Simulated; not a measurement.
# Collinear magnetic orders of BaV3O8

Wanted: the moments of BaV3O8 and the energy of each order that was tried.

Method: PBEsol with U = 3.2 eV on V d; plane-wave spin-polarised DFT, collinear, default PAW files, self-consistent single point.

## (1) The structure

The structure is monoclinic, space group P2_1/m (No. 11). The conventional cell has a = 7.443 Å, b = 5.543 Å, c = 8.245 Å, α = 90.00°, β = 107.12°, γ = 90.00°. Nearest to Ba lie 12 O at 2.67 to 3.27 Å. Nearest to V lie 4 O at 1.64 to 1.80 Å. Nearest to V lie 4 O at 1.65 to 1.76 Å. Nearest to V lie 5 O at 1.66 to 1.98 Å. Nearest to O lie 2 V at 1.74 to 1.98 Å and 2 Ba at 2.97 to 3.02 Å. Nearest to O lie 2 V at 1.72 to 1.95 Å and 1 Ba at 2.92 Å. Farther neighbours and most contacts between anions are not listed.

## (2) Order 1, typed as ferro ++++++

A self-consistent run from these starting moments shows which magnetic state they lead to.

All moments start parallel, the simplest order.

input.yaml reads:

```yaml
crystal:
  lattice:
    - [7.4434163577, 0.0, 0.0]
    - [0.0, 5.54297361, 0.0]
    - [-2.4273227004, 0.0, 7.8800322176]
  atoms:
    - { symbol: Ba, position: [0.28483723, 0.25, 0.59680622] }
    - { symbol: Ba, position: [0.71516277, 0.75, 0.40319378] }
    - { symbol: V, position: [0.57157444, 0.75, 0.86404328], spin: 2.0 }
    - { symbol: V, position: [0.91575386, 0.25, 0.18115047], spin: 2.0 }
    - { symbol: V, position: [0.79418466, 0.25, 0.71919384], spin: 2.0 }
    - { symbol: V, position: [0.08424614, 0.75, 0.81884953], spin: 2.0 }
    - { symbol: V, position: [0.20581534, 0.75, 0.28080616], spin: 2.0 }
    - { symbol: V, position: [0.42842556, 0.25, 0.13595672], spin: 2.0 }
    - { symbol: O, position: [0.97548497, 0.50214424, 0.70033405] }
    - { symbol: O, position: [0.97548497, 0.99785576, 0.70033405] }
    - { symbol: O, position: [0.36605519, 0.99667292, 0.22678347] }
    - { symbol: O, position: [0.93225199, 0.25, 0.98574424] }
    - { symbol: O, position: [0.67075909, 0.75, 0.06996815] }
    - { symbol: O, position: [0.02451503, 0.00214424, 0.29966595] }
    - { symbol: O, position: [0.67317267, 0.25, 0.51461998] }
    - { symbol: O, position: [0.31901162, 0.75, 0.81341317] }
    - { symbol: O, position: [0.36605519, 0.50332708, 0.22678347] }
    - { symbol: O, position: [0.02451503, 0.49785576, 0.29966595] }
    - { symbol: O, position: [0.32682733, 0.75, 0.48538002] }
    - { symbol: O, position: [0.06774801, 0.75, 0.01425576] }
    - { symbol: O, position: [0.63394481, 0.49667292, 0.77321652] }
    - { symbol: O, position: [0.32924091, 0.25, 0.93003184] }
    - { symbol: O, position: [0.63394481, 0.00332708, 0.77321652] }
    - { symbol: O, position: [0.68098838, 0.25, 0.18658683] }
magnetization:
  spin_polarized: true
kpoints:
  mp_grid: { grid: [4, 4, 4] }
hamiltonian:
  xc: pbesol
  hubbard: { sites: [{ species: V, l: d, u_eff: 3.2 }] }
scf:
  occupations: { method: fermi_dirac, width: 0.05 }
checkpoint:
  write: ground.run
  compress: false
  write_wavefunctions: false
  write_every: 100000
```

The run is started by

```sh
$ dft run input.yaml --threads 32 --pin off --max-ram 143360MiB --backend cuda --events-out ev --progress --plain --runs-dir out
```

Numbers of over 12 decimals in the logs are rounded to 6 here.

Log:

```text
Ba: projections on atomic orbitals take those of the free atom [Kr 4d10] 5s2 5p6 6s2, of charge +0.00 (hamiltonian.pseudopotentials.projection_atoms); the dataset's partial waves leave at most 9.7e-6 of an orbital's norm unspanned inside its sphere
V: projections on atomic orbitals take those of the free atom [Ne] 3s2 3p6 3d3 4s2, of charge +0.00 (hamiltonian.pseudopotentials.projection_atoms); the dataset's partial waves leave at most 5.8e-7 of an orbital's norm unspanned inside its sphere
O: projections on atomic orbitals take those of the free atom [He] 2s2 2p4, of charge +0.00 (hamiltonian.pseudopotentials.projection_atoms); the dataset's partial waves leave at most 1.9e-8 of an orbital's norm unspanned inside its sphere
Engine: dft, aarch64-unknown-linux-gnu
Pseudopotentials: kind: paw
Pseudopotential: Ba, paw, valence charge 10, recommended cutoff 420 eV (normal), Ba.paw
Pseudopotential: V, paw, valence charge 13, recommended cutoff 420 eV (normal), V.paw
Pseudopotential: O, paw, valence charge 6, recommended cutoff 420 eV (normal), O.paw
Functional definition: PBEsol
  exchange = pbesol_x
  correlation = pbesol_c
[...]
Crystal: 24 atoms, lattice volume = 325.120 Å³
Basis set: ecut = 420 eV, 6387 PW (Γ)
Bands: 127, of which v1, the nominal top of the filled ones, is band 97 counted from 1 (96 counted from 0)
Symmetry: 4 space group operations
Space group: P21/m (ITA 11), of the structure as read, at distance tolerance 6.9e-5 Å
Magnetic group: BNS 11.50 (UNI 57), of the structure as read, at distance tolerance 6.9e-5 Å
k-points: 30 of 64
Non-local potential: Ba, projectors of the file, l = 0: 3, l = 1: 2, l = 2: 2, l = 3: 2
Non-local potential: V, projectors of the file, l = 0: 3, l = 1: 2, l = 2: 3, l = 3: 1
Non-local potential: O, projectors of the file, l = 0: 2, l = 1: 2, l = 2: 1
PAW form: soft (Blöchl's): semilocal exchange-correlation on the pseudo side does not see the compensation charge
PAW frozen core: Ba, regenerated for the run's functional, and the local potential with it (the file was generated under x = pbe(κ = 0.804, μ = 0.219515), c = pbe(β = 0.066725))
PAW frozen core: V, regenerated for the run's functional, and the local potential with it (the file was generated under x = pbe(κ = 0.804, μ = 0.219515), c = pbe(β = 0.066725))
PAW frozen core: O, regenerated for the run's functional, and the local potential with it (the file was generated under x = pbe(κ = 0.804, μ = 0.219515), c = pbe(β = 0.066725))
PAW one-centre angular grid: Ba, 194 points (default); XC on 64 Gauss nodes
PAW one-centre angular grid: V, 590 points (default); XC on 64 Gauss nodes
PAW one-centre angular grid: O, 110 points (default); XC on 64 Gauss nodes
Initial density: superposition of atomic densities (chi_scale 0.1, normalization cell, long waves kept (reshape's long-wave potential 0.29 eV rms))
Starting moments: Σ|m| = 12 μB on 6 of 24 sites
Initial wavefunctions: pseudopotential atomic-orbital guess
[...]
Functional: x = pbesol(κ = 0.804, μ = 0.123457), c = pbesol(β = 0.046)
SCF iter   1: F=—  HF=-38010.543814 eV  |F-HF|=—  |Δ(HF+E_count)|=         —  Δρ=6.11e-2 (↑5.77e-2 ↓6.11e-2)  dr2=1.81e1  dr2_m=7.88e0  M=2.000 μB ∫|m|=9.283 μB  β_m=0.30  ethr=3.10e-3  ⟨swp⟩=7.2  Hψ=31664  notcnv=0  defer=44
preconditioner: auto → Resta (q_TF=auto, 2.503 Å⁻¹)  ε∞=6.1  [insulator: Δε(μ)=0.228 eV  Ē_g=10.905 eV  σ=0.050 eV  W_gap=0.79  n_scr=86 (ndim 8)  ℏωp=24.5 eV  f_vac=0.000  D(μ)=0.78/eV (n_scr^D=0)  ε∞_Penn≈6.1]
spin=Collinear: Resta preconditioning applied to the charge; magnetization (m = ρ↑ − ρ↓) channel mixes plain (no charge-response kernel on spin).
SCF iter   2: F=—  HF=-38010.778016 eV  |F-HF|=—  |Δ(HF+E_count)|=   2.34e-1  Δρ=4.68e-2 (↑4.68e-2 ↓4.30e-2)  dr2=7.24e0  dr2_m=4.79e0  M=2.000 μB ∫|m|=8.100 μB  β_m=0.30  ethr=3.10e-3  ⟨swp⟩=2.0  Hψ=10053  notcnv=0  defer=900
[...]
SCF iter   9: F=—  HF=-38011.971065 eV  |F-HF|=—  |Δ(HF+E_count)|=   8.09e-2  Δρ=8.32e-3 (↑8.32e-3 ↓8.27e-3)  dr2=3.19e-4  dr2_m=2.05e-1  M=2.000 μB ∫|m|=4.927 μB  β_m=0.30  ethr=1.08e-6  ⟨swp⟩=2.4  Hψ=12877  notcnv=0  defer=1020
Mixer restart at iter 9: flushing history
[...]
SCF 1 converged in 22 iterations: F = -38012.178718 eV  dr2 = 7.85e-9
[...]
SCF 2 converged in 7 iterations: F = -38012.178718 eV  dr2 = 1.43e-9
[...]
SCF 3 converged in 8 iterations: F = -38012.178718 eV  dr2 = 1.03e-8
[...]
Mixer restart at iter 9: flushing history
spin-set hold released at iteration 9 (site moments contracting): the magnetisation degrees of freedom join the quasi-Newton model from the next iteration; the mixer history was flushed
SCF iter  10: F=—  HF=-38012.016610 eV  |F-HF|=—  |Δ(HF+E_count)|=   5.89e-2  Δρ=6.90e-3 (↑6.90e-3 ↓6.72e-3)  dr2=6.97e-4  dr2_m=1.38e-1  M=0.000 μB ∫|m|=4.233 μB  β_m=0.40  ethr=1.93e-7  ⟨swp⟩=2.7  Hψ=12406  notcnv=0  defer=1225
SCF iter  11: F=—  HF=-38012.145099 eV  |F-HF|=—  |Δ(HF+E_count)|=   1.28e-1  Δρ=3.86e-3 (↑2.62e-3 ↓3.86e-3)  dr2=1.41e-2  dr2_m=2.94e-2  M=0.000 μB ∫|m|=3.301 μB  β_m=0.58  ethr=1.93e-7  ⟨swp⟩=3.5  Hψ=19115  notcnv=0  defer=1225
[...]
SCF iter  12: F=—  HF=-38011.007718 eV  |F-HF|=—  |Δ(HF+E_count)|=         —  Δρ=1.81e-3 (↑1.81e-3 ↓1.80e-3)  dr2=2.66e-3  dr2_m=8.44e-3  M=0.000 μB ∫|m|=2.827 μB  β_m=1.00  ethr=1.93e-7  ⟨swp⟩=4.5  Hψ=23615  notcnv=0  defer=1242
[...]
SCF iter  13: F=—  HF=-38012.176177 eV  |F-HF|=—  |Δ(HF+E_count)|=    1.17e0  Δρ=1.04e-3 (↑9.63e-4 ↓1.04e-3)  dr2=5.89e-3  dr2_m=1.48e-3  M=0.000 μB ∫|m|=2.795 μB  β_m=0.58  ethr=2.58e-5  ⟨swp⟩=3.1  Hψ=12259  notcnv=0  defer=1140
SCF iter  14: F=—  HF=-38012.177928 eV  |F-HF|=—  |Δ(HF+E_count)|=   1.75e-3  Δρ=7.90e-4 (↑6.24e-4 ↓7.90e-4)  dr2=5.20e-3  dr2_m=4.23e-4  M=0.000 μB ∫|m|=2.792 μB  β_m=0.56  ethr=3.03e-6  ⟨swp⟩=3.0  Hψ=15518  notcnv=0  defer=960
[...]
SCF iter  22: F=—  HF=-38012.178516 eV  |F-HF|=—  |Δ(HF+E_count)|=   8.35e-8  Δρ=9.68e-6 (↑8.42e-6 ↓9.68e-6)  dr2=9.89e-7  dr2_m=3.86e-8  M=0.000 μB ∫|m|=2.784 μB  β_m=0.64  ethr=1.53e-10  ⟨swp⟩=2.8  Hψ=12503  notcnv=0  defer=960
SCF iter  23: F=—  HF=-38012.178516 eV  |F-HF|=—  |Δ(HF+E_count)|=   1.50e-8  Δρ=4.26e-6 (↑3.12e-6 ↓4.26e-6)  dr2=1.08e-7  dr2_m=1.11e-8  M=0.000 μB ∫|m|=2.784 μB  β_m=0.65  ethr=1.53e-10  ⟨swp⟩=2.0  Hψ=12285  notcnv=0  defer=960
SCF iter  24: F=-38012.178516 eV  HF=-38012.178516 eV  |F-HF|=1.70e-9  |Δ(HF+E_count)|=   2.90e-8  Δρ=2.15e-6 (↑1.26e-6 ↓2.15e-6)  dr2=1.34e-8  dr2_m=4.85e-9  M=-0.000 μB ∫|m|=2.784 μB  ethr=5.15e-11  ⟨swp⟩=12.2  Hψ=30349  notcnv=0
SCF 4 converged in 24 iterations: F = -38012.178516 eV  dr2 = 1.34e-8
an SCF from ferrimagnetic starting moments (0.00, 0.00, 2.00, 2.00, -2.00, 2.00, 2.00, 2.00, 0.00, 0.00, 0.00, 0.00, 0.00, 0.00, 0.00, 0.00, 0.00, 0.00, 0.00, 0.00, 0.00, 0.00, 0.00, 0.00 Bohr magnetons, atom by atom) closed no lower than the state that the run had reached (+0.20 meV in free energy), which stands; the SCF set out from the atoms and, under a Hubbard term, can stand on another filling of the shells tha [...]
SCF converged after 22 iterations
Magnetization: 2.0000 μB (98.0000 up, 96.0000 down)
Absolute magnetization: 2.8215 μB (∫|ρ↑−ρ↓|, with the PAW one-centre terms)
Spin contamination: 0.0325 ħ² per cell (⟨S²⟩ above its minimum at these occupations)
Per-site moments (μB) at R_I (Å): [(-0.00109334, 1.100979), (-0.00109334, 1.100979), (0.047359, 0.676548), (0.048998, 0.681257), (0.683055, 0.685552), (0.048998, 0.681257), (0.683055, 0.685552), (0.047359, 0.676548), (-0.013634, 0.718274), (-0.013634, 0.718274), (-0.012831, 0.708831), (-0.014424, 0.681257), (-0.00787686, 0.676548), (-0.013634, 0.718274), (-0.082814, 0.685552), (-0.000 [...]
Free energy (F): -38012.178718 eV
Harris-Foulkes:  -38012.178718 eV  (|F-HF|=1.31e-10)
Internal energy: -38012.178718 eV  (E = F + TS)
E sigma→0 (E₀):  -38012.178718 eV
Entropy (-TS):   -0.000000 eV (-0.000 meV/atom)
Fermi energy:    8.022911 eV
--- Per-component energies (eV) ---
  E_band       = -1895.790566
  E_kinetic    = 5131.757244
  E_local      = -16569.083010  (includes V_loc(G=0)·N_el)
  E_nonlocal   = 591.278195
  E_hartree    = 6741.095914
  E_xc         = -2269.201665
  E_vxc        = -2746.096108  (∫ρ·V_xc dr)
  E_hubbard    = 19.465226  (on-site DFT+U / exact-exchange correction)
  E_vhub       = 7.668772  (the Hubbard potential's part of the band-sum identity)
  E_paw        = -19214.399981  (= ΣΔE_a)
  E_vpaw       = -1793.552096  (= ΣTr[D̂ρ^β])
  E_aug_tail   = 0.040549  (compensation charges beyond the density's cutoff)
  E_ewald      = -12444.896738
  E_core_change = 1.765547  (= ΣΔE_core)
  E_smearing   = -0.000000  (= −TS)
  E_closure    = -0.000000  (closes the sum)
  Σ components = -38012.178718   (vs F -38012.178718, Δ=0.00e0)
Occupation matrices written to <dir>
```

Wall time 36 s (1 × NVIDIA GB200 with 32 threads of Arm Neoverse V2, shared host); peak memory 3.3 GiB; 5.4 min of CPU time.

Reading the cycles: dr2 is the Hartree energy of the density residual (eV), the measure of convergence; HF is the Harris–Foulkes estimate of the energy, which meets the free energy F at convergence.

Site moment by atom:

```tsv
atom	site moment (μB)
Ba1	-0.001
Ba2	-0.001
V3	0.047
V4	0.049
V5	0.683
V6	0.049
V7	0.683
V8	0.047
O9	-0.014
O10	-0.014
O11	-0.013
O12	-0.014
O13	-0.008
O14	-0.014
O15	-0.083
O16	0.000
O17	-0.013
O18	-0.014
O19	-0.083
O20	-0.014
O21	-0.013
O22	-0.008
O23	-0.013
O24	0.000
```

The run ends ferromagnetic, with moments up to 0.683 μB; some typed moments fell under 0.15 μB.

(Part 1 of 3 ends here.)

[Logs and program files are shortened in this print: banners, set-up blocks, solver, clock and traceback lines can be left out without a mark of their own.]

[Logs are printed without paths, hosts, clocks, repeated set-up lines and the standing remarks that a program may print on its own settings, such as how far it seeks lower states.]

[Hosts, paths, dates, database ids (printed as entryN), source tags and the programs' standing remarks are cut or masked in the printed files.]

[Where a cell is said to come from a database of computed structures, the database is the Materials Project.]
